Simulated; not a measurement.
# One crystal, many levels of theory: SrZrS3 (Pnma)

Wanted: a ladder of band gaps for SrZrS3 (Pnma), cheapest first.

Method: density functionals, hybrids and G0W0, plane waves, PAW.

Most raw output is cut from this account.

In doubt: masses and optical values from hybrid runs of this build are listed as unsure (steps 7, 8), which bears on the screening that GW takes from such a start.

**1. The structure**

The structure is orthorhombic, space group Pnma (No. 62). The conventional cell has a = 7.103 Å, b = 9.758 Å, c = 6.731 Å, α = 90.00°, β = 90.00°, γ = 90.00°. Sr has 8 S at 2.96 to 3.38 Å nearest. Zr has 6 S at 2.53 to 2.56 Å nearest. S has 2 Zr at 2.53 Å and 2 Sr at 2.96 to 2.97 Å nearest. S has 2 Zr at 2.54 to 2.56 Å and 3 Sr at 3.00 to 3.38 Å nearest. Farther neighbours and most contacts between anions are not listed.

Geometry: measured lattice cell, ions relaxed with LDA; the structure entry is the Materials Project's. The runs that relaxed it are not among those shown. The default PAW set here is soft_2. Its files were made with PBE.

**2. LDA on the 4×2×4 mesh**

The cheap functional maps the bands first; the places of the edges decide which points the dearer methods must see.

This step: DFT, LDA, plane waves, PAW.

File input.yaml:

```yaml
crystal:
  lattice:
    - [7.103, 0.0, 0.0]
    - [0.0, 9.758, 0.0]
    - [0.0, 0.0, 6.731]
  atoms:
    - { symbol: Sr, position: [0.0807734356, 0.25, 0.4749539902] }
    - { symbol: Sr, position: [0.4192265644, 0.75, 0.9749539902] }
    - { symbol: Sr, position: [0.5807734356, 0.25, 0.0250460098] }
    - { symbol: Sr, position: [0.9192265644, 0.75, 0.5250460098] }
    - { symbol: Zr, position: [0.0, 0.0, 0.0] }
    - { symbol: Zr, position: [0.5, 0.0, 0.5] }
    - { symbol: Zr, position: [0.5, 0.5, 0.5] }
    - { symbol: Zr, position: [0.0, 0.5, 0.0] }
    - { symbol: S, position: [0.5196191021, 0.75, 0.4027317495] }
    - { symbol: S, position: [0.9803808979, 0.25, 0.9027317495] }
    - { symbol: S, position: [0.0196191021, 0.75, 0.0972682505] }
    - { symbol: S, position: [0.4803808979, 0.25, 0.5972682505] }
    - { symbol: S, position: [0.3026785103, 0.0502321861, 0.1933251805] }
    - { symbol: S, position: [0.1973214897, 0.9497678139, 0.6933251805] }
    - { symbol: S, position: [0.8026785103, 0.4497678139, 0.3066748195] }
    - { symbol: S, position: [0.6973214897, 0.5502321861, 0.8066748195] }
    - { symbol: S, position: [0.3026785103, 0.4497678139, 0.1933251805] }
    - { symbol: S, position: [0.1973214897, 0.5502321861, 0.6933251805] }
    - { symbol: S, position: [0.8026785103, 0.0502321861, 0.3066748195] }
    - { symbol: S, position: [0.6973214897, 0.9497678139, 0.8066748195] }
kpoints:
  mp_grid: { grid: [4, 2, 4] }
  band_path:
    path:
      - [[0.0, 0.0, 0.0], [0.5, 0.0, 0.0], [0.5, 0.5, 0.0], [0.0, 0.5, 0.0], [0.0, 0.0, 0.0], [0.0, 0.0, 0.5], [0.5, 0.0, 0.5], [0.5, 0.5, 0.5], [0.0, 0.5, 0.5], [0.0, 0.0, 0.5]]
      - [[0.5, 0.0, 0.0], [0.5, 0.0, 0.5]]
      - [[0.0, 0.5, 0.0], [0.0, 0.5, 0.5]]
      - [[0.5, 0.5, 0.0], [0.5, 0.5, 0.5]]
    npoints: 6
hamiltonian:
  xc: lda
scf:
  occupations: { method: fermi_dirac, width: 0.02 }
  n_extra_bands: 10
output:
  eigenvalues: true
```

Started as:

```bash
$ dft run input.yaml --threads 32 --pin off --max-ram 129024MiB --backend cuda --events-out ev --progress --plain --runs-dir out --devices 1 --max-vram 157GiB  # rebuilt from the run's record
```

It took 2.1 s on 1 × NVIDIA GB200 with 32 threads of Arm Neoverse V2, shared host; peak memory 1.1 GiB; 12 s of CPU time.

Numbers from this step:

```yaml
filled_bands: 80
gap: 1.082 eV
valence_top_at: Γ
conduction_bottom_at: Γ
least_direct_gap: 1.082 eV
```

The gap is direct, at Γ.

**3. LDA+SOC on the 4×2×4 mesh**

The many-body steps leave out spin-orbit coupling, so its effect is taken from a two-component run, with twice the bands.

This step: DFT, LDA with spin-orbit coupling, plane waves, PAW.

Edit input.yaml of step 2 so:

```diff
@@ -30,7 +30,11 @@
     path:
-      - [[0.0, 0.0, 0.0], [0.5, 0.0, 0.0], [0.5, 0.5, 0.0], [0.0, 0.5, 0.0], [0.0, 0.0, 0.0], [0.0, 0.0, 0.5], [0.5, 0.0, 0.5], [0.5, 0.5, 0.5], [0.0, 0.5, 0.5], [0.0, 0.0, 0.5]]
-      - [[0.5, 0.0, 0.0], [0.5, 0.0, 0.5]]
-      - [[0.0, 0.5, 0.0], [0.0, 0.5, 0.5]]
-      - [[0.5, 0.5, 0.0], [0.5, 0.5, 0.5]]
-    npoints: 6
+      - [0.0, 0.0, 0.0]
+      - [0.5, 0.0, 0.0]
+      - [0.5, 0.5, 0.0]
+      - [0.0, 0.5, 0.0]
+      - [0.0, 0.0, 0.5]
+      - [0.5, 0.0, 0.5]
+      - [0.5, 0.5, 0.5]
+      - [0.0, 0.5, 0.5]
+    npoints: 1
 hamiltonian:
@@ -39,3 +43,6 @@
   occupations: { method: fermi_dirac, width: 0.02 }
-  n_extra_bands: 10
+  n_extra_bands: 20
+magnetization:
+  noncollinear: true
+  spin_orbit: true
 output:
```

Wall time 2.8 s (1 × NVIDIA GB200 with 32 threads); peak memory 2.1 GiB; 21 s of CPU time.

Numbers from this step:

```yaml
gap: 1.046 eV
valence_top_at: Γ
conduction_bottom_at: Γ
least_direct_gap: 1.046 eV
```

The gap stands −0.04 eV against LDA.

**4. HSE06 on the 2×2×2 mesh**

HSE06 mixes in a quarter of exact exchange at short range. Exchange couples all pairs of k points, which makes a full band path dear, so levels are read on the mesh and at chosen points.

This step: DFT, HSE06, plane waves, PAW.

Edit input.yaml of step 3 so:

```diff
@@ -27,3 +27,3 @@
 kpoints:
-  mp_grid: { grid: [4, 2, 4] }
+  mp_grid: { grid: [2, 2, 2] }
   band_path:
@@ -40,9 +40,6 @@
 hamiltonian:
-  xc: lda
+  xc: hse06
 scf:
-  occupations: { method: fermi_dirac, width: 0.02 }
-  n_extra_bands: 20
-magnetization:
-  noncollinear: true
-  spin_orbit: true
+  occupations: { method: fixed }
+  n_extra_bands: 10
 output:
```

Elapsed: 9.1 s, on 1 × NVIDIA GB200 with 32 threads; peak memory 2 GiB.

This step gave:

```
gap                  : 1.995 eV
valence top at       : Γ
conduction bottom at : Γ
least direct gap     : 1.995 eV
```

The gap stands +0.91 eV against LDA.

**5. PBE0 on the 2×2×2 mesh**

PBE0 differs from HSE06 by long-range exchange, so the pair shows what that tail is worth.

This step: DFT, PBE0, plane waves, PAW.

Edit input.yaml of step 4 so:

```diff
@@ -40,3 +40,3 @@
 hamiltonian:
-  xc: hse06
+  xc: pbe0
 scf:
```

The job ended after 9.3 s (1 × NVIDIA GB200 with 32 threads; peak memory 1.9 GiB; 1.7 min of CPU time).

Numbers from this step:

```
gap                  : 2.663 eV
valence top at       : Γ
conduction bottom at : Γ
least direct gap     : 2.663 eV
```

The gap stands +1.58 eV against LDA.

**6. G0W0@LDA, 2×2×2 mesh, 1392 empty bands, screening to 120 eV**

Now the one-shot GW correction: screening in the RPA, then the self-energy of the levels asked for.

This step: G0W0 on LDA, plane waves, PAW.

Edit input.yaml of step 5 so:

```diff
@@ -28,19 +28,11 @@
   mp_grid: { grid: [2, 2, 2] }
-  band_path:
-    path:
-      - [0.0, 0.0, 0.0]
-      - [0.5, 0.0, 0.0]
-      - [0.5, 0.5, 0.0]
-      - [0.0, 0.5, 0.0]
-      - [0.0, 0.0, 0.5]
-      - [0.5, 0.0, 0.5]
-      - [0.5, 0.5, 0.5]
-      - [0.0, 0.5, 0.5]
-    npoints: 1
 hamiltonian:
-  xc: pbe0
+  xc: lda
 scf:
   occupations: { method: fixed }
-  n_extra_bands: 10
-output:
-  eigenvalues: true
+gw:
+  n_empty_bands: 1392
+  ecut_chi: 120.0
+  qp_bands: [v2, c2]
+  qp_kpoints: band_edges
+  screening: { model: contour_deformation }
```

Wall time 25 s (1 × NVIDIA GB200 with 32 threads); peak memory 5.9 GiB.

This step gave:

```yaml
bands_summed: 1472
rpa_eps_infinity_on_this_mesh_eigenvalues: 12.21, 12.86, 15.08
plane_waves_in_the_screening_matrix: 1401
g0w0_gap_on_the_mesh: 2.021 eV
k_of_the_valence_top: 0, 0, 0
k_of_the_conduction_bottom: 0, 0, 0
starting_gap_on_the_mesh: 1.050 eV
least_direct_g0w0_gap_on_the_computed_points: 2.021 eV
```

The gap on the mesh goes from 1.05 eV to 2.02 eV, a correction of +0.97 eV. Between the two edge states, bare exchange in place of the xc potential would open the gap by 7.51 eV, and correlation takes back 6.54 eV. The start differs from the 1.08 eV found before because the density comes from another mesh.

**7. G0W0@HSE06, 2×2×2 mesh, 647 empty bands, screening to 72 eV**

One-shot GW remembers its start. Another functional's orbitals and levels show by how much. Bands and cutoff are not those of the step before, so part of the change comes from them.

This step: G0W0 on HSE06, plane waves, PAW.

Edit input.yaml of step 6 so:

```diff
@@ -29,3 +29,3 @@
 hamiltonian:
-  xc: lda
+  xc: hse06
 scf:
@@ -33,4 +33,4 @@
 gw:
-  n_empty_bands: 1392
-  ecut_chi: 120.0
+  n_empty_bands: 647
+  ecut_chi: 72
   qp_bands: [v2, c2]
```

Elapsed: 50 s, on 1 × NVIDIA GB200 with 32 threads; peak memory 3.8 GiB; 3.1 min of CPU time.

This step gave:

* bands summed: 727
* RPA ε∞ on this mesh (eigenvalues): 7.013, 7.038, 7.872
* plane waves in the screening matrix: 649
* G0W0 gap on the mesh: 2.247 eV
* k of the valence top: 0, 0, 0
* k of the conduction bottom: 0, 0, 0
* starting gap on the mesh: 1.995 eV
* least direct G0W0 gap on the computed points: 2.247 eV

Against the run with 2×2×2 mesh, 1392 empty bands, screening to 120 eV on LDA, the gap moves by +0.23 eV, while the start moved by +0.95 eV.

**8. G0W0@PBE0, 2×2×2 mesh, 647 empty bands, screening to 72 eV**

This step: G0W0 on PBE0, plane waves, PAW.

Edit input.yaml of step 7 so:

```diff
@@ -29,3 +29,3 @@
 hamiltonian:
-  xc: hse06
+  xc: pbe0
 scf:
```

Elapsed: 50 s, on 1 × NVIDIA GB200 with 32 threads; peak memory 3.7 GiB; 3.2 min of CPU time.

Numbers from this step:

* bands summed: 727
* RPA ε∞ on this mesh (eigenvalues): 6.051, 6.076, 6.654
* plane waves in the screening matrix: 649
* G0W0 gap on the mesh: 2.454 eV
* k of the valence top: 0, 0, 0
* k of the conduction bottom: 0, 0, 0
* starting gap on the mesh: 2.663 eV
* least direct G0W0 gap on the computed points: 2.454 eV

Against the run with 2×2×2 mesh, 647 empty bands, screening to 72 eV on HSE06, the gap moves by +0.21 eV, while the start moved by +0.67 eV.

**9. Gap and cost by level**

Times are wall times on 1 × NVIDIA GB200 with 32 threads of Arm Neoverse V2, shared host, good to a factor of about two. G0W0 rows are gaps on the mesh, lowered by the amount that the mesh misses the start's edges, a rough step that assumes the same correction there, and left as they are where G0W0 moved an edge. Each GW time includes its own self-consistent start, and the row with a band path holds that path's cost.

| level | mesh | empty bands, cutoff | gap (eV) | least direct gap (eV) | time |
| --- | --- | --- | --- | --- | --- |
| LDA | 4×2×4 | - | 1.08 | 1.08 | 2.1 s |
| LDA+SOC | 4×2×4 | - | 1.05 | 1.05 | 2.8 s |
| HSE06 | 2×2×2 | - | 2.00 | 2.00 | 9.1 s |
| PBE0 | 2×2×2 | - | 2.66 | 2.66 | 9.3 s |
| G0W0@LDA | 2×2×2 | 1392, 120 eV | 2.02 | - | 25 s |
| G0W0@HSE06 | 2×2×2 | 647, 72 eV | 2.25 | - | 50 s |
| G0W0@PBE0 | 2×2×2 | 647, 72 eV | 2.45 | - | 50 s |

**10. What came out**

| Property | Result |
| --- | --- |
| LDA | 1.08 eV |
| LDA+SOC | 1.05 eV |
| HSE06 | 2.00 eV |
| PBE0 | 2.66 eV |
| G0W0@LDA | 2.02 eV (1472 bands) |
| G0W0@HSE06 | 2.25 eV (727 bands) |
| G0W0@PBE0 | 2.45 eV (727 bands) |
| how G0W0 is read | gap on the mesh, lowered by the amount that the mesh misses the start's edges, a rough step that assumes the same correction there |
| known limits | not at the basis limit; no spin-orbit coupling; coarse k mesh |

**Reading.** The lowest rung within 0.25 eV of G0W0@LDA is HSE06 (2.00 eV), though that yardstick moves with the start of G0W0. Of the functionals, HSE06 lies nearest G0W0@LDA (−0.03 eV), at 0.37 times its time. The G0W0 values span 0.43 eV over their starting points, which themselves span 1.61 eV; the highest and lowest are at different counts of bands, so the spread is not like for like. PBE0 lies 0.67 eV above HSE06, from the long-range exchange that HSE06 screens away. Spin-orbit coupling changes the LDA gap by −0.04 eV; only rows marked SOC hold it. The G0W0 rows differ in bands and cutoff, so their differences hold a basis part of either sign. Bands and cutoff are finite, so the gap is not at the basis limit. The miss can reach some tenths of an eV and take either sign; the mesh is an error of its own. The 2×2×2 mesh is coarse for this cell (its supercell is 13 Å along the shortest edge). The RPA ε∞ on it, from the LDA start, is 12.21, 12.86 and 15.08; such meshes misread the long-range screening, most where the gap is narrow. The program warns that the mesh is coarse for exact exchange, which bears on the hybrid start's gap.

[Paths, hosts, dates, memory and timing lines, banners, echoed tables and standing remarks are left out of the program output.]

[Logs are printed without paths, hosts, clocks, repeated set-up lines and the standing remarks that a program may print on its own settings, such as how far it seeks lower states.]

[Runs of the session that timed out or met a known fault of the program may be left out.]

[Cells called generated may have been cut or substituted from an entry of the Crystallography Open Database or the Materials Project.]

[Hosts, paths, dates, database ids (printed as entryN), source tags and the programs' standing remarks are cut or masked in the printed files.]
